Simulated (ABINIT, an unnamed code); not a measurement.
# SnSe2 (P-3m1): Grüneisen parameters, part 2 of 7

Aim: how the phonons of SnSe2 (P-3m1) shift with volume.

ABINIT 10.8.3; DFT LDA, scalar-relativistic, plane waves, HGH norm-conserving pseudopotentials.

So far. Step 2 (Relaxing the cell and atoms): The volume changes by -0.4 % from the cell with which this run began. Step 3 (Ground state): The cell stands at -1.1 GPa: the relaxation ran with a smoothed and higher cutoff, and the difference is a stress of the finite basis.

**4. Linear response at Γ**

At q = 0 one unit cell holds all displacements. The response is solved for single atoms along the cell's directions, and symmetry skips those that follow from others. The crystal is treated as a metal, which screens a static field, so no field response is asked.

The input, dfpt_gamma.abi:

```

# common to the responses
getwfk_filepath "gso_WFK"
kptopt 2
nqpt 1
qpt 0.0 0.0 0.0
asr 0
chneut 0

# displacements
rfphon 1
rfatpol 1 3
rfdir 1 1 1
tolvrs 1.0d-10
prtwf 0

# basis, mesh and filling
ecut 20.0
ixc 7
ngkpt 9 9 6
nshiftk 1
shiftk 0.0 0.0 0.0
istwfk *1
occopt 7
tsmear 0.001
nband 14
nstep 100
diemac 9.0
prtebands 0
prtgsr 0
useylm 1

# cell and atoms
acell 7.166176297 7.166176297 11.13070691
rprim 
    1.0 0.0 0.0
    -0.5 0.8660254038 0.0
    0.0 0.0 1.0
ntypat 2
znucl 50 34
natom 3
typat 1 2 2
xred 
    0.0 0.0 0.0
    1/3 2/3 0.2663685906
    2/3 1/3 0.7336314094
pp_dirpath "./pseudo"
pseudos "Sn.hgh, Se.hgh"
```

Run with:

```bash
> OMP_NUM_THREADS=1 mpirun -n 8 abinit dfpt_gamma.abi > dfpt_gamma.log
```

Numbers of over 12 decimals in the logs are rounded to 6 here.

dfpt_gamma.abo, the main output file:

```text
[banners, grids, parts of the stress and lines that vanish by symmetry left out]
- input  file    -> dfpt_gamma.abi
- output file    -> dfpt_gamma.abo
- root for input  files -> dfpt_gammai
- root for output files -> dfpt_gammao

 Symmetries : space group P-3 m 1 (#164); Bravais hP (primitive hexag.)
================================================================================
 Values of the parameters that define the memory need of the present run (RF).
     intxc =       0      iscf =       7    lmnmax =      14     lnmax =       6
     mgfft =      48  mpssoang =       3    mqgrid =    3001     natom =       3
  nloc_mem =       1    nspden =       1   nspinor =       1    nsppol =       1
      nsym =      12    n1xccc =       0    ntypat =       2    occopt =       7
   xclevel =       1
-    mband =          14        mffmem =           1         mkmem =          31
-   mkqmem =          31        mk1mem =          31           mpw =        2141
      nfft =       43200          nkpt =         244
- my_mband =          14
================================================================================
================================================================================

--------------------------------------------------------------------------------
------------- Echo of variables that govern the present computation ------------
--------------------------------------------------------------------------------
-
- outvars: echo of selected default values
-   iomode0 =  0 , fftalg0 =312 , wfoptalg0 =  0
-
- outvars: echo of global parameters not present in the input file
-  max_nthreads =    1
-
 -outvars: echo values of preprocessed input variables
 [... echo left out ...]
================================================================================

 chkinp: Checking input parameters for consistency.

[...]
== DATASET  1 ==================================================================
-   mpi_nproc: 8, omp_nthreads: 1 (-1 if OMP is not activated)

--- !DatasetInfo
iteration_state: {dtset: 1, }
dimensions: {natom: 3, nkpt: 244, mband: 14, nsppol: 1, nspinor: 1, nspden: 1, mpw: 2141, }
cutoff_energies: {ecut:  20.0, pawecutdg:  -1.0, }
electrons: {nelect:   1.60000000E+01, charge:   0.00000000E+00, occopt:   7.00000000E+00, tsmear:   1.00000000E-03, }
meta: {optdriver: 1, rfphon: 1, }
...

 mkfilename: getwfk from: gso_WFK

 Exchange-correlation functional for the present dataset will be:
  LDA: Perdew-Wang 92 LSD fit to Ceperley-Alder data - ixc=7
 Citation for XC functional:
  J.P.Perdew and Y.Wang, PRB 45, 13244 (1992)

 Real(R)+Recip(G) space primitive vectors, cartesian coordinates (Bohr,Bohr^-1):
 R(1)=  7.1661763  0.0000000  0.0000000  G(1)=  0.1395444  0.0805660  0.0000000
 R(2)= -3.5830881  6.2060907  0.0000000  G(2)=  0.0000000  0.1611320  0.0000000
 R(3)=  0.0000000  0.0000000 11.1307069  G(3)=  0.0000000  0.0000000  0.0898416
 Unit cell volume ucvol=  4.9502639E+02 bohr^3
 Angles (23,13,12)=  9.00000000E+01  9.00000000E+01  1.20000000E+02 degrees
 setup1 : take into account q-point for computing boxcut.

 getcut: wavevector=  0.0000  0.0000  0.0000  ngfft=  30  30  48
         ecut(hartree)=     20.000   => boxcut(ratio)=   2.08101

--- Pseudopotential description ------------------------------------------------
- pspini: atom type   1  psp file is ./pseudo/Sn.hgh

- pspini: atom type   2  psp file is ./pseudo/Se.hgh

   7.18266385E+02                                ecore*ucvol(ha*bohr**3)
--------------------------------------------------------------------------------

 ==>  initialize data related to q vector <==

 The list of irreducible perturbations for this q vector is:
    1)    idir= 1    ipert=   1
    2)    idir= 3    ipert=   1
    3)    idir= 1    ipert=   2
    4)    idir= 3    ipert=   2

[...]
The perturbation idir=   2  ipert=   1 is
 symmetric of a previously calculated perturbation.
 So, its SCF calculation is not needed.

 The perturbation idir=   2  ipert=   2 is
 symmetric of a previously calculated perturbation.
 So, its SCF calculation is not needed.

 The perturbation idir=   1  ipert=   3 is
 symmetric of a previously calculated perturbation.
 So, its SCF calculation is not needed.

 The perturbation idir=   2  ipert=   3 is
 symmetric of a previously calculated perturbation.
 So, its SCF calculation is not needed.

 The perturbation idir=   3  ipert=   3 is
 symmetric of a previously calculated perturbation.
 So, its SCF calculation is not needed.

--------------------------------------------------------------------------------
 Perturbation wavevector (in red.coord.)   0.000000  0.000000  0.000000
 Perturbation : displacement of atom   1   along direction   1
 Found     2 symmetries that leave the perturbation invariant.

[...]
dfpt_looppert : total number of electrons, from k and k+q
  fully or partially occupied states are    1.600000E+01 and    1.600000E+01.
 Initialisation of the first-order wave-functions :
  ireadwf=   0

--- !BeginCycle
iteration_state: {dtset: 1, }
solver: {iscf: 7, nstep: 100, nline: 4, wfoptalg: 0, }
tolerances: {tolvrs: 1.00E-10, }
...

     iter   2DEtotal(Ha)        deltaE(Ha) residm    vres2
-ETOT  1   4.921593     -4.577E+01 1.555E-01 4.742E+03
 ETOT  2   2.691563     -2.230E+00 8.018E-03 4.991E+01
 ETOT  3   2.663240     -2.832E-02 2.184E-04 2.216E+00
 ETOT  4   2.661933     -1.307E-03 1.419E-05 3.124E-02
 ETOT  5   2.661922     -1.087E-05 2.000E-06 5.566E-04
[...]
At SCF step    9       vres2   =  4.59E-11 < tolvrs=  1.00E-10 =>converged.
[...]
Mean square residual over all n,k,spin=   18.686E-14; max=  27.301E-11

 Thirteen components of 2nd-order total energy (hartree) are
 1,2,3: 0th-order hamiltonian combined with 1st-order wavefunctions
     kin0=   4.43190169E+01 eigvalue=   1.63199543E+00  local=  -1.12771401E+01
 4,5,6: 1st-order hamiltonian combined with 1st and 0th-order wfs
 loc psp =  -3.80128261E+01  Hartree=   5.22034506E+00     xc=  -3.94795290E+00
 note that "loc psp" includes a xc core correction that could be resolved
 7,8,9: eventually, occupation + non-local contributions
    edocc=   3.35528048E+00     enl0=   8.73191466E+00   enl1=  -5.80540929E+01
 1-9 gives the relaxation energy (to be shifted if some occ is /=2.0)
   erelax=  -4.80334596E+01
 10,11,12 Non-relaxation  contributions : frozen-wavefunctions and Ewald
 fr.local=   6.90070386E-02 fr.nonlo=   3.11253636E+01  Ewald=   1.95010107E+01
 13,14 Frozen wf xc core corrections (1) and (2)
 frxc 1  =   0.00000000E+00  frxc 2 =   0.00000000E+00
 Resulting in :
 2DEtotal=    0.2661921792E+01 Ha. Also 2DEtotal=    0.724345820450E+02 eV
    (2DErelax=   -4.8033459568E+01 Ha. 2DEnonrelax=    5.0695381360E+01 Ha)
    (  non-var. 2DEtotal :    2.6619218417E+00 Ha)

[...]
Perturbation wavevector (in red.coord.)   0.000000  0.000000  0.000000
 Perturbation : displacement of atom   1   along direction   3
 Found     6 symmetries that leave the perturbation invariant.

[...]
dfpt_looppert : total number of electrons, from k and k+q
  fully or partially occupied states are    1.600000E+01 and    1.600000E+01.
 Initialisation of the first-order wave-functions :
  ireadwf=   0

--- !BeginCycle
iteration_state: {dtset: 1, }
solver: {iscf: 7, nstep: 100, nline: 4, wfoptalg: 0, }
tolerances: {tolvrs: 1.00E-10, }
...

     iter   2DEtotal(Ha)        deltaE(Ha) residm    vres2
-ETOT  1   135.98876896297     -2.267E+01 1.195E+00 5.274E+05
[...]
At SCF step   11       vres2   =  2.64E-11 < tolvrs=  1.00E-10 =>converged.
[...]
Mean square residual over all n,k,spin=   27.114E-17; max=  10.011E-14

 Thirteen components of 2nd-order total energy (hartree) are
 1,2,3: 0th-order hamiltonian combined with 1st-order wavefunctions
     kin0=   1.14425316E+02 eigvalue=   3.67354839E+00  local=  -3.03695410E+01
 4,5,6: 1st-order hamiltonian combined with 1st and 0th-order wfs
 loc psp =  -1.36826233E+02  Hartree=   2.92312696E+01     xc=  -9.84676578E+00
 note that "loc psp" includes a xc core correction that could be resolved
 7,8,9: eventually, occupation + non-local contributions
    edocc=   1.08213003E+01     enl0=   2.21231990E+01   enl1=  -1.43290419E+02
 1-9 gives the relaxation energy (to be shifted if some occ is /=2.0)
   erelax=  -1.40058326E+02
 10,11,12 Non-relaxation  contributions : frozen-wavefunctions and Ewald
 fr.local=   2.77747376E+01 fr.nonlo=   7.40190819E+01  Ewald=   5.68691392E+01
 13,14 Frozen wf xc core corrections (1) and (2)
 frxc 1  =   0.00000000E+00  frxc 2 =   0.00000000E+00
 Resulting in :
 2DEtotal=    0.1860463270E+02 Ha. Also 2DEtotal=    0.506257846441E+03 eV
    (2DErelax=   -1.4005832605E+02 Ha. 2DEnonrelax=    1.5866295876E+02 Ha)
    (  non-var. 2DEtotal :    1.8604632631E+01 Ha)

[...]
Perturbation wavevector (in red.coord.)   0.000000  0.000000  0.000000
 Perturbation : displacement of atom   2   along direction   1
 The set of symmetries contains only one element for this perturbation.

[...]
dfpt_looppert : total number of electrons, from k and k+q
  fully or partially occupied states are    1.600000E+01 and    1.600000E+01.
 Initialisation of the first-order wave-functions :
  ireadwf=   0

--- !BeginCycle
iteration_state: {dtset: 1, }
solver: {iscf: 7, nstep: 100, nline: 4, wfoptalg: 0, }
tolerances: {tolvrs: 1.00E-10, }
...

     iter   2DEtotal(Ha)        deltaE(Ha) residm    vres2
-ETOT  1   54.285501479883     -2.302E+02 2.959E-01 8.099E+04
[...]
At SCF step   11       vres2   =  3.36E-11 < tolvrs=  1.00E-10 =>converged.
[...]
Mean square residual over all n,k,spin=   84.947E-16; max=  24.399E-12

 Thirteen components of 2nd-order total energy (hartree) are
 1,2,3: 0th-order hamiltonian combined with 1st-order wavefunctions
     kin0=   2.82184813E+02 eigvalue=   5.18373956E+00  local=  -1.63669380E+02
 4,5,6: 1st-order hamiltonian combined with 1st and 0th-order wfs
 loc psp =  -1.09318330E+02  Hartree=   6.01166626E+01     xc=  -2.69700167E+01
 note that "loc psp" includes a xc core correction that could be resolved
 7,8,9: eventually, occupation + non-local contributions
    edocc=   1.76228812E+01     enl0=   1.08097123E+02   enl1=  -4.55813316E+02
 1-9 gives the relaxation energy (to be shifted if some occ is /=2.0)
   erelax=  -2.82565823E+02
 10,11,12 Non-relaxation  contributions : frozen-wavefunctions and Ewald
 fr.local=   4.48779720E+01 fr.nonlo=   2.26968641E+02  Ewald=   1.26151667E+01
 13,14 Frozen wf xc core corrections (1) and (2)
 frxc 1  =   0.00000000E+00  frxc 2 =   0.00000000E+00
 Resulting in :
 2DEtotal=    0.1895957090E+01 Ha. Also 2DEtotal=    0.515916206801E+02 eV
    (2DErelax=   -2.8256582295E+02 Ha. 2DEnonrelax=    2.8446178004E+02 Ha)
    (  non-var. 2DEtotal :    1.8959570750E+00 Ha)

[...]
Perturbation wavevector (in red.coord.)   0.000000  0.000000  0.000000
 Perturbation : displacement of atom   2   along direction   3
 Found     6 symmetries that leave the perturbation invariant.

--------------------------------------------------------------------------------

--------------------------------------------------------------------------------

 dfpt_looppert : total number of electrons, from k and k+q
  fully or partially occupied states are    1.600000E+01 and    1.600000E+01.
 Initialisation of the first-order wave-functions :
  ireadwf=   0

--- !BeginCycle
iteration_state: {dtset: 1, }
solver: {iscf: 7, nstep: 100, nline: 4, wfoptalg: 0, }
tolerances: {tolvrs: 1.00E-10, }
...

     iter   2DEtotal(Ha)        deltaE(Ha) residm    vres2
-ETOT  1   1042.6396929991      2.665E+02 1.130E+00 4.150E+06
[...]
ETOT 12   10.774027199663      5.002E-12 1.073E-13 3.804E-10
 ETOT 13   10.774027199670      6.366E-12 2.152E-15 1.960E-11

 At SCF step   13       vres2   =  1.96E-11 < tolvrs=  1.00E-10 =>converged.
[...]
Mean square residual over all n,k,spin=   18.746E-18; max=  21.517E-16

 Thirteen components of 2nd-order total energy (hartree) are
 1,2,3: 0th-order hamiltonian combined with 1st-order wavefunctions
     kin0=   7.05407358E+02 eigvalue=   1.01846644E+01  local=  -4.13886901E+02
 4,5,6: 1st-order hamiltonian combined with 1st and 0th-order wfs
 loc psp =  -4.17141996E+02  Hartree=   2.20783942E+02     xc=  -6.41908307E+01
 note that "loc psp" includes a xc core correction that could be resolved
 7,8,9: eventually, occupation + non-local contributions
    edocc=   3.46805506E+01     enl0=   2.72388582E+02   enl1=  -1.11359273E+03
 1-9 gives the relaxation energy (to be shifted if some occ is /=2.0)
   erelax=  -7.65367365E+02
 10,11,12 Non-relaxation  contributions : frozen-wavefunctions and Ewald
 fr.local=   9.11582944E+01 fr.nonlo=   5.57148964E+02  Ewald=   1.27834133E+02
 13,14 Frozen wf xc core corrections (1) and (2)
 frxc 1  =   0.00000000E+00  frxc 2 =   0.00000000E+00
 Resulting in :
 2DEtotal=    0.1077402720E+02 Ha. Also 2DEtotal=    0.293176215555E+03 eV
    (2DErelax=   -7.6536736452E+02 Ha. 2DEnonrelax=    7.7614139172E+02 Ha)
    (  non-var. 2DEtotal :    1.0774026527E+01 Ha)

[...]
---- first-order wavefunction calculations are completed ----

 ==> Compute Derivative Database <==

 [... matrices left out ...]
  Phonon wavevector (reduced coordinates) :  0.00000  0.00000  0.00000
 Phonon energies in Hartree :
   2.566810E-06  1.323603E-05  1.323603E-05  5.767407E-04  5.767407E-04
   6.478642E-04  6.478642E-04  8.286721E-04  1.102544E-03
 Phonon frequencies in cm-1    :
-  5.633496E-01  2.904972E+00  2.904972E+00  1.265799E+02  1.265799E+02
-  1.421898E+02  1.421898E+02  1.818725E+02  2.419804E+02

== END DATASET(S) ==============================================================
================================================================================

 -outvars: echo values of variables after computation
            acell      7.1661762970E+00  7.1661762970E+00  1.1130706910E+01 Bohr
           etotal      1.0774027200E+01
            fcart      0.0000000000E+00  0.0000000000E+00  0.0000000000E+00
           strten      0.0000000000E+00  0.0000000000E+00  0.0000000000E+00
================================================================================
```

Hardware: 8 MPI ranks of AMD EPYC 9R45, shared host.

This step gave:

```yaml
largest_acoustic_frequency_at_the_zone_centre_before_the_sum_rule: 2.9 cm⁻¹
highest_optical_zone_centre_mode_no_lo_to_term: 242.0 cm⁻¹
lowest_optical_zone_centre_mode: 126.6 cm⁻¹
```

The acoustic modes at Γ come out as far as 2.9 cm⁻¹ from zero, where they should vanish, a small numerical error.

(Part 2 of 7 ends here.)

[Host names and launcher messages were left out of these logs when they were recorded.]

[Logs are printed without paths, hosts, clocks, repeated set-up lines and the standing remarks that a program may print on its own settings, such as how far it seeks lower states.]

[Hosts, paths, dates, database ids (printed as entryN), source tags and the programs' standing remarks are cut or masked in the printed files.]
